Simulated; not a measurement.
## Ag3SI: complex band structure

How good a tunnel barrier is Ag3SI, and along which direction does it leak most?

Main program and level: unnamed code; PBE DFT, plane waves, PAW files, in the first sound run; inputs show where later runs differ.

## (1) The starting structure

Symmetry: R32, No. 155, trigonal system. Conventional cell: a = 7.132 Å, b = 7.132 Å, c = 8.505 Å, α = 90.00°, β = 90.00°, γ = 120.00°. Nearest to Ag lie 2 S at 2.56 Å and 3 I at 3.01 to 3.55 Å and 2 Ag at 3.04 Å. S has 6 Ag at 2.56 Å nearest. Nearest to I lie 9 Ag at 3.01 to 3.55 Å. Farther neighbours and most contacts between anions are not listed.

## (2) Band edges

The energy window and the wavevectors of the next steps follow from the band edges, so these are searched first, off the mesh as well.

input.yaml

```yaml
crystal:
  lattice:
    - [3.56580802, 2.0587202202, 2.8349759233]
    - [-3.56580802, 2.0587202202, 2.8349759233]
    - [0.0, -4.1174404405, 2.8349759233]
  atoms:
    - { symbol: Ag, position: [0.078034, 0.5, 0.921966] }
    - { symbol: Ag, position: [0.921966, 0.078034, 0.5] }
    - { symbol: Ag, position: [0.5, 0.921966, 0.078034] }
    - { symbol: S, position: [0.0, 0.0, 0.0] }
    - { symbol: I, position: [0.5, 0.5, 0.5] }
kpoints:
  mp_grid: { grid: [5, 5, 5] }
  band_path: { path: [VBM, CBM], npoints: 30 }
scf:
  occupations: { method: fixed }
hamiltonian:
  xc: pbe
output:
  eigenvalues: true
```

Started as:

```bash
dft run input.yaml --threads 2 --pin off --max-ram 4096MiB --backend cpu --events-out ev --progress --plain --runs-dir out
```

Numbers of over 12 decimals in the logs are rounded to 6 here.

The log of the run:

```text
Engine: dft, x86_64-unknown-linux-gnu
Pseudopotentials: kind: paw
Pseudopotential: Ag, paw, valence charge 19, recommended cutoff 420 eV (normal), Ag.paw
Pseudopotential: S, paw, valence charge 6, recommended cutoff 420 eV (normal), S.paw
Pseudopotential: I, paw, valence charge 17, recommended cutoff 420 eV (normal), I.paw
Functional definition: PBE
  parameter kappa = 0.804
  parameter beta = 0.066725
  exchange = pbe_x(kappa = kappa, mu = beta*pi^2/3)
  correlation = pbe_c(beta = beta)
Crystal: 5 atoms, lattice volume = 124.869 Å³
Basis set: ecut = 420 eV, 2463 PW (Γ)
Bands: 48, of which v1, the nominal top of the filled ones, is band 40 counted from 1 (39 counted from 0)
Symmetry: 6 space group operations
Space group: R32 (ITA 155), of the structure as read, at distance tolerance 5.0e-5 Å
k-points: 19 of 125 (time reversal used)
Non-local potential: Ag, projectors of the file, l = 0: 3, l = 1: 2, l = 2: 2, l = 3: 1
Non-local potential: S, projectors of the file, l = 0: 2, l = 1: 2, l = 2: 2
Non-local potential: I, projectors of the file, l = 0: 2, l = 1: 2, l = 2: 2, l = 3: 2
PAW form: soft (Blöchl's): semilocal exchange-correlation on the pseudo side does not see the compensation charge
PAW one-centre angular grid: Ag, 590 points (default); XC on 64 Gauss nodes
PAW one-centre angular grid: S, 110 points (default); XC on 64 Gauss nodes
PAW one-centre angular grid: I, 590 points (default); XC on 64 Gauss nodes
Initial density: superposition of atomic densities (neutral atoms: chi_scale 0, normalization atom), corrected by the library's trained network
Initial wavefunctions: pseudopotential atomic-orbital guess
Functional: x = pbe(κ = 0.804, μ = 0.219515), c = pbe(β = 0.066725)
SCF iter   1: F=—  HF=-31187.021801 eV  |F-HF|=—  |Δ(HF+E_count)|=         —  Δρ=1.43e-3  dr2=3.12e-3  ethr=1.77e-3  ⟨swp⟩=5.6  Hψ=2860  notcnv=0  defer=105
preconditioner: auto → Resta (q_TF=auto, 2.533 Å⁻¹)  ε∞=7.4  [insulator: Δε(μ)=0.310 eV  Ē_g=8.909 eV  n_scr=32 (ndim 8)  ℏωp=22.5 eV  f_vac=0.054  ε∞_Penn≈7.4]
SCF iter   2: F=—  HF=-31187.022579 eV  |F-HF|=—  |Δ(HF+E_count)|=   7.78e-4  Δρ=7.26e-4  dr2=6.61e-4  ethr=3.91e-6  ⟨swp⟩=2.6  Hψ=1780  notcnv=0  defer=113
SCF iter   3: F=—  HF=-31187.022701 eV  |F-HF|=—  |Δ(HF+E_count)|=   1.22e-4  Δρ=1.96e-4  dr2=4.84e-5  ethr=8.27e-7  ⟨swp⟩=2.1  Hψ=1342  notcnv=0  defer=113
SCF iter   4: F=—  HF=-31187.022720 eV  |F-HF|=—  |Δ(HF+E_count)|=   1.84e-5  Δρ=8.36e-5  dr2=8.72e-6  ethr=6.05e-8  ⟨swp⟩=2.0  Hψ=1303  notcnv=0  defer=101
SCF iter   5: F=—  HF=-31187.022720 eV  |F-HF|=—  |Δ(HF+E_count)|=   1.63e-7  Δρ=2.77e-5  dr2=9.70e-7  ethr=1.09e-8  ⟨swp⟩=2.4  Hψ=1550  notcnv=0  defer=104
SCF iter   6: F=—  HF=-31187.022720 eV  |F-HF|=—  |Δ(HF+E_count)|=   4.06e-7  Δρ=8.21e-6  dr2=1.00e-7  ethr=1.25e-10  ⟨swp⟩=9.6  Hψ=4091  notcnv=0
SCF iter   7: F=-31187.022720 eV  HF=-31187.022720 eV  |F-HF|=8.08e-9  |Δ(HF+E_count)|=   6.15e-8  Δρ=2.29e-6  dr2=8.10e-9  ethr=1.25e-10  ⟨swp⟩=2.2  Hψ=1738  notcnv=0
SCF 1 converged in 7 iterations: F = -31187.022720 eV  dr2 = 8.10e-9
  greatest PAW one-centre occupation: 1.000 electrons in one spin orbital (limit 2), on the Ag atom at site 2 (counted from 0), in its partial waves of l = 0
NSCF: frozen V_eff on 32 k-points
NSCF: frozen V_eff on 32 k-points
[...]
SCF converged after 7 iterations
Free energy (F): -31187.022720 eV
Harris-Foulkes:  -31187.022720 eV  (|F-HF|=8.08e-9)
Internal energy: -31187.022720 eV  (E = F + TS)
E sigma→0 (E₀):  -31187.022720 eV
Fermi energy:    9.197306 eV
--- Per-component energies (eV) ---
  E_band       = -1409.033268
  E_kinetic    = 1877.532374
  E_local      = -10919.270930  (includes V_loc(G=0)·N_el)
  E_nonlocal   = 183.943308
  E_hartree    = 5014.086527
  E_xc         = -775.537909
  E_vxc        = -914.876058  (∫ρ·V_xc dr)
  E_paw        = -17128.209033  (= ΣΔE_a)
  E_vpaw       = -1664.537542  (= ΣTr[D̂ρ^β])
  E_aug_tail   = 0.000944  (compensation charges beyond the density's cutoff)
  E_ewald      = -9439.568001
  E_smearing   = -0.000000  (= −TS)
  E_closure    = -0.000000  (closes the sum)
  Σ components = -31187.022720   (vs F -31187.022720, Δ=0.00e0)
--- Band table (eV; the first three rows and the last of 19) ---
  k-point 0: bands = [... 36 lower, 7.1201, 8.1403, 8.5370, 8.5370, 9.5118, 11.3133, 11.3133, 16.1538, ... 4 higher]
  k-point 1: bands = [... 36 lower, 7.2104, 7.8967, 8.2686, 8.5176, 10.5382, 11.4683, 12.0574, 15.0105, ... 4 higher]
  k-point 2: bands = [... 36 lower, 7.6331, 7.8786, 8.0975, 8.2385, 11.8658, 11.9806, 13.0956, 13.6261, ... 4 higher]
  k-point 18: bands = [... 36 lower, 6.8528, 7.8314, 8.2324, 8.5363, 12.8640, 13.3908, 13.9827, 14.2310, ... 4 higher]
```

It took 43 s on 2 threads of Intel Xeon 6975P-C (Granite Rapids), shared host; peak memory 0.46 GiB.

The column dr2 measures how far the density is from self-consistency, as an energy; F and HF (Harris–Foulkes) agree once it is small.

This step gave:

| Property | Result |
| --- | --- |
| free energy | -31187.0227 eV |
| Fermi energy | 9.197 eV |
| gap on the k-mesh | 0.3145 eV |
| gap on path | 0.3099 eV, by band count; negative where bands overlap |
| direct gap on path | 0.9334 eV |
| edge places on path | 0, 0.4733 1/A along the path |

The electronic bands at the labelled points (eV, zero at the Fermi level (highest filled level under fixed occupations); v1 is the highest filled band, c1 the lowest empty one):

```
  point     v4     v3     v2     v1    c1    c2    c3    c4
    VBM  -2.04  -1.29  -0.82   0.00  2.36  3.47  3.60  4.48
halfway  -1.90  -1.42  -0.98  -0.21  1.13  2.43  2.62  5.85
    CBM  -2.08  -1.06  -0.66  -0.66  0.31  2.12  2.12  6.96
```

The searched edges give 0.310 eV, against 0.314 eV on the mesh.

## (3) Complex bands

This step: PBE DFT, plane waves, PAW files; complex bands by layer matching along the plane's normal.

The same crystal is laid in a cell whose first two vectors span the (101) plane (indices of the standard conventional cell, whose axes can be ordered otherwise than in the bulk input). At fixed energy and wavevector in the plane the solver finds all kz, real and complex. A few wavevectors are listed, (0, 0), (-0.2135, -0.2135) and (0.5, 0) in units of the plane's reciprocal vectors; the slowest state needn't be among them.

input.yaml

```yaml
crystal:
  lattice:
    - [4.9990403345, 0.0, 0.0]
    - [-0.0879307578, 4.9982669445, 0.0]
    - [0.0879307578, 0.0894912632, 4.997465734]
  atoms:
    - { symbol: Ag, position: [0.5, 0.078034, 0.078034] }
    - { symbol: Ag, position: [0.921966, 0.5, 0.921966] }
    - { symbol: Ag, position: [0.078034, 0.921966, 0.5] }
    - { symbol: S, position: [0.0, 0.0, 0.0] }
    - { symbol: I, position: [0.5, 0.5, 0.5] }
kpoints:
  mp_grid: { grid: [5, 5, 5] }
scf:
  occupations: { method: fixed }
hamiltonian:
  xc: pbe
output:
  eigenvalues: true
  transmission:
    leads: [[0, 0]]
    kpoints: [[0.0, 0.0], [-0.2135, -0.2135], [0.5, 0.0]]
    e_range: [-1.0, 1.31]
    de: 0.05
```

The log of the run:

```text
[...]
Crystal: 5 atoms, lattice volume = 124.869 Å³
Basis set: ecut = 420 eV, 2463 PW (Γ)
Bands: 48, of which v1, the nominal top of the filled ones, is band 40 counted from 1 (39 counted from 0)
Symmetry: 6 space group operations
[...]
k-points: 19 of 125 (time reversal used)
[...]
SCF iter   1: F=—  HF=-31187.021854 eV  |F-HF|=—  |Δ(HF+E_count)|=         —  Δρ=1.43e-3  dr2=3.13e-3  ethr=1.77e-3  ⟨swp⟩=5.5  Hψ=2870  notcnv=0  defer=106
[...]
SCF iter   7: F=-31187.022720 eV  HF=-31187.022720 eV  |F-HF|=8.18e-9  |Δ(HF+E_count)|=   6.08e-8  Δρ=2.30e-6  dr2=8.13e-9  ethr=1.25e-10  ⟨swp⟩=10.7  Hψ=3584  notcnv=0
SCF 1 converged in 7 iterations: F = -31187.022720 eV  dr2 = 8.13e-9
[...]
transmission: 7 of 21 steps passed
transmission: 14 of 21 steps passed
transmission: 21 of 21 steps passed
SCF converged after 7 iterations
Free energy (F): -31187.022720 eV
[...]
Internal energy: -31187.022720 eV  (E = F + TS)
E sigma→0 (E₀):  -31187.022720 eV
Fermi energy:    9.197305 eV
[...]
--- Band table (eV; the first three rows and the last of 19) ---
  k-point 0: bands = [... 36 lower, 7.1201, 8.1403, 8.5370, 8.5370, 9.5118, 11.3133, 11.3133, 16.1538, ... 4 higher]
  k-point 1: bands = [... 36 lower, 7.2104, 7.8967, 8.2686, 8.5176, 10.5382, 11.4683, 12.0574, 15.0105, ... 4 higher]
  k-point 2: bands = [... 36 lower, 7.6331, 7.8786, 8.0975, 8.2385, 11.8658, 11.9806, 13.0956, 13.6261, ... 4 higher]
  k-point 18: bands = [... 36 lower, 6.9215, 7.4800, 8.5468, 8.5701, 13.2152, 13.3359, 13.6980, 13.8189, ... 4 higher]
--- Transmission ---
  basis      : 221 plane waves across, 7 finite elements along
  points     : 3, as listed
  energies   : 47 from -1.000000 to 1.300000 eV about the Fermi level, 0.050000 eV apart; the leads are filled to 0.157248 eV, and channels, transmission and decay are at 0.150000 eV
  crystal 0  : Ag3S1I1, at the sites [0, 0], period 4.9975 Å: whole cells are its period
    offset         : up to 0.0000 Å between an atom of the period and one for which it stands
    channels       : 0.000000e0 a spin
    conductance    : none, the energies end too early or step too widely for 300 K: set another output.transmission.e_range or a lower de, or, where they end at an eighth of basis.ecutwfc, a higher one
    slowest decay  : 0.0724 /Å at (0.0000, 0.0000)
```

Run time: 57 s. Hardware: 2 threads; peak memory 0.78 GiB.

Numbers from this step:

- level to which the leads are filled: 0.1572 eV from the Fermi level
- decay constant at the filling level, zone centre: 0.07243 Å⁻¹
- decay constant at the filling level, slowest listed point: 0.0724 Å⁻¹

K parallel (0, 0); values up to 1.5 1/Å, a degenerate pair printed once or twice; energies at which all values exceed this have no row. Table of Im kz of the slowest decaying states by energy, zero at the highest filled level on the SCF mesh:

```
energy (eV)  decay 1 (Å⁻¹)  decay 2 (Å⁻¹)  decay 3 (Å⁻¹)  decay 4 (Å⁻¹)
     -1.000          0.156          0.273          0.388          0.536
     -0.900          0.242          0.380          0.545          0.746
     -0.800          0.307          0.366          0.554          0.753
     -0.700          0.347          0.350          0.563          0.760
     -0.650          0.334          0.366          0.567          0.763
     -0.550          0.150          0.275          0.394          0.575
     -0.450          0.110          0.294          0.417          0.583
     -0.350          0.110          0.331          0.436          0.590
     -0.250          0.109          0.357          0.453          0.597
     -0.150          0.105          0.378          0.468          0.603
     -0.100          0.102          0.387          0.475          0.606
      0.000         0.0938          0.402          0.488          0.611
      0.100         0.0810          0.415          0.499          0.616
      0.200         0.0616          0.427          0.510          0.620
      0.300         0.0227          0.437          0.520          0.624
      0.400          0.385          0.507          0.530          0.627
      0.450          0.373          0.527          0.534          0.629
      0.550          0.354          0.543          0.561          0.632
      0.650          0.338          0.552          0.591          0.634
      0.750          0.324          0.562          0.618          0.636
      0.850          0.311          0.572          0.637          0.643
      0.950          0.298          0.584          0.638          0.668
      1.000          0.291          0.590          0.638          0.680
      1.100          0.278          0.605          0.639          0.703
      1.200          0.264          0.623          0.639          0.725
      1.300          0.249          0.638          0.641          0.726
```

K parallel (0, 0). Re kz of states that move upwards against energy, zero at the highest filled level on the SCF mesh:

```
energy (eV)  channel 1 (Å⁻¹)  channel 2 (Å⁻¹)
     -1.000           -0.533           -0.383
     -0.950           -0.496           -0.297
     -0.900           -0.459           -0.194
     -0.800           -0.379          -0.0935
     -0.750           -0.332          -0.0623
     -0.700           -0.278          -0.0308
     -0.650           -0.205           0.0103
     -0.550                -                -
     -0.500                -                -
     -0.450                -                -
     -0.400                -                -
     -0.300                -                -
     -0.250                -                -
     -0.200                -                -
     -0.150                -                -
     -0.050                -                -
      0.000                -                -
      0.050                -                -
      0.100                -                -
      0.200                -                -
      0.250                -                -
      0.300                -                -
      0.350           0.0363                -
      0.450           0.0731                -
      0.500           0.0869                -
      0.550           0.0994                -
      0.600            0.111                -
      0.700            0.133                -
      0.750            0.143                -
      0.800            0.153                -
      0.850            0.162                -
      0.950            0.181                -
      1.000            0.191                -
      1.050            0.200                -
      1.100            0.209                -
      1.200            0.227                -
      1.250            0.235                -
      1.300            0.244                -
```

K parallel (-0.2135, -0.2135); values up to 1.5 1/Å, a degenerate pair printed once or twice; energies at which all values exceed this have no row. The Im kz of the slowest decaying states by energy, zero at the highest filled level on the SCF mesh:

```
energy (eV)  decay 1 (Å⁻¹)  decay 2 (Å⁻¹)  decay 3 (Å⁻¹)  decay 4 (Å⁻¹)
     -1.000         0.0962          0.210          0.370          0.600
     -0.800          0.143          0.218          0.374          0.550
     -0.600          0.168          0.182          0.369          0.504
     -0.400          0.163          0.265          0.348          0.462
     -0.200          0.256          0.328          0.348          0.422
      0.000          0.263          0.376          0.386          0.390
      0.200          0.213          0.314          0.364          0.403
      0.400          0.274          0.345          0.352          0.424
      0.600          0.316          0.323          0.380          0.430
      0.800          0.291          0.355          0.400          0.429
      1.000          0.256          0.381          0.418          0.420
      1.200          0.222          0.374          0.408          0.430
```

K parallel (0.5, 0); values up to 1.5 1/Å, a degenerate pair printed once or twice; energies at which all values exceed this have no row. Im kz of the slowest decaying states against energy, zero at the highest filled level on the SCF mesh:

```
energy (eV)  decay 1 (Å⁻¹)  decay 2 (Å⁻¹)  decay 3 (Å⁻¹)  decay 4 (Å⁻¹)
     -1.000          0.231          0.568          0.636          0.826
     -0.800          0.266          0.331          0.520          0.572
     -0.600          0.375          0.464          0.490          0.902
     -0.400          0.454          0.464          0.473          0.922
     -0.200         0.0249          0.141          0.454          0.460
      0.000          0.172          0.239          0.450          0.476
      0.200          0.210          0.276          0.441          0.512
      0.400          0.231          0.286          0.430          0.559
      0.600          0.240          0.283          0.418          0.574
      0.800          0.237          0.273          0.404          0.576
      1.000          0.219          0.261          0.386          0.524
      1.200          0.181          0.250          0.366          0.480
```

At the listed wavevectors the last open channel is at +0.00 eV and the next at +0.35 eV on the grid. At +0.15 eV, the grid energy nearest the filling level (the middle of the gap on the SCF mesh), the slowest state at the listed wavevectors decays with κ = 0.0724 Å⁻¹, its amplitude falling by e over 14 Å. Through 1 nm of this crystal that state's transmission falls by exp(−2 × 0.0724 Å⁻¹ × 10 Å) = 0.24.

## (4) Decay over the two-dimensional zone

The listed points could miss the slowest state, so one energy near mid-gap is solved on a mesh of 12×12.

input.yaml, as its differences from that of step 3:

```diff
@@ -19,6 +19,2 @@
   eigenvalues: true
-  transmission:
-    leads: [[0, 0]]
-    kpoints: [[0.0, 0.0], [-0.2135, -0.2135], [0.5, 0.0]]
-    e_range: [-1.0, 1.31]
-    de: 0.05
+  transmission: { leads: [[0, 0]], kmesh: [12, 12], e_range: [0.15, 0.16], de: 0.05 }
```

The log of the run:

```text
[...]
Crystal: 5 atoms, lattice volume = 124.869 Å³
Basis set: ecut = 420 eV, 2463 PW (Γ)
Bands: 48, of which v1, the nominal top of the filled ones, is band 40 counted from 1 (39 counted from 0)
Symmetry: 6 space group operations
[...]
k-points: 19 of 125 (time reversal used)
[...]
SCF iter   1: F=—  HF=-31187.021854 eV  |F-HF|=—  |Δ(HF+E_count)|=         —  Δρ=1.43e-3  dr2=3.13e-3  ethr=1.77e-3  ⟨swp⟩=5.5  Hψ=2870  notcnv=0  defer=106
[...]
SCF iter   7: F=-31187.022720 eV  HF=-31187.022720 eV  |F-HF|=8.18e-9  |Δ(HF+E_count)|=   6.08e-8  Δρ=2.30e-6  dr2=8.13e-9  ethr=1.25e-10  ⟨swp⟩=10.7  Hψ=3584  notcnv=0
SCF 1 converged in 7 iterations: F = -31187.022720 eV  dr2 = 8.13e-9
[...]
transmission: 56 of 518 steps passed
transmission: 112 of 518 steps passed
[...]
transmission: 518 of 518 steps passed
SCF converged after 7 iterations
Free energy (F): -31187.022720 eV
[...]
Internal energy: -31187.022720 eV  (E = F + TS)
E sigma→0 (E₀):  -31187.022720 eV
Fermi energy:    9.197305 eV
[...]
--- Band table (eV; the first three rows and the last of 19) ---
  k-point 0: bands = [... 36 lower, 7.1201, 8.1403, 8.5370, 8.5370, 9.5118, 11.3133, 11.3133, 16.1538, ... 4 higher]
  k-point 1: bands = [... 36 lower, 7.2104, 7.8967, 8.2686, 8.5176, 10.5382, 11.4683, 12.0574, 15.0105, ... 4 higher]
  k-point 2: bands = [... 36 lower, 7.6331, 7.8786, 8.0975, 8.2385, 11.8658, 11.9806, 13.0956, 13.6261, ... 4 higher]
  k-point 18: bands = [... 36 lower, 6.9215, 7.4800, 8.5468, 8.5701, 13.2152, 13.3359, 13.6980, 13.8189, ... 4 higher]
--- Transmission ---
  basis      : 221 plane waves across, 7 finite elements along
  points     : 74, standing for a mesh of 12 x 12
  energies   : 1 from 0.150000 to 0.150000 eV about the Fermi level; the leads are filled to 0.157248 eV, and channels, transmission and decay are at 0.150000 eV
  crystal 0  : Ag3S1I1, at the sites [0, 0], period 4.9975 Å: whole cells are its period
[...]
channels       : 0.000000e0 a spin
    conductance    : none, crystal 0 has no channel at the energies, or these end too early or step too widely for 300 K: set another output.transmission.e_range or a lower de, or, where they end at an eighth of basis.ecutwfc, a higher one
    slowest decay  : 0.0724 /Å at (0.0000, 0.0000)
```

Run time: 1.9 min. Hardware: 2 threads; peak memory 0.86 GiB; 3.5 min of CPU time.

Numbers from this step:

| Quantity | Value |
| --- | --- |
| least decay constant on the mesh | 0.0724 Å⁻¹ |

Slowest decay constant (1/Å; 0 where a channel is open) over k1 and k2. At 0.1500 eV from the Fermi level.

Ten even steps from '_' (0.072) to '@' (0.355):
```
==++++++####++##++====++
==++**##@@%%****========
==++####%%@@##++==--====
++##@@%%######**======++
**##%%@@##--::--**++**##
==++**####::__::####**++
**##**++**--::--##@@%%##
++++======**######%%@@##
======--==++##@@%%####++
==========****%%@@##**++
==++====++##++####++++++
========++**==**++======
```
Columns: k1 (b1) from -0.5 to 0.417; rows upwards: k2 (b2) from -0.5 to 0.417.

The least value on the mesh is 0.0724 Å⁻¹ at +0.15 eV. At that energy the listed points give about 0.0724 Å⁻¹ by interpolation, so the mesh holds no clearly slower state.

(Part 1 of 3 ends here.)

[Logs are printed without paths, hosts, clocks, repeated set-up lines and the standing remarks that a program may print on its own settings, such as how far it seeks lower states.]

[Hosts, paths, dates, database ids (printed as entryN), source tags and the programs' standing remarks are cut or masked in the printed files.]
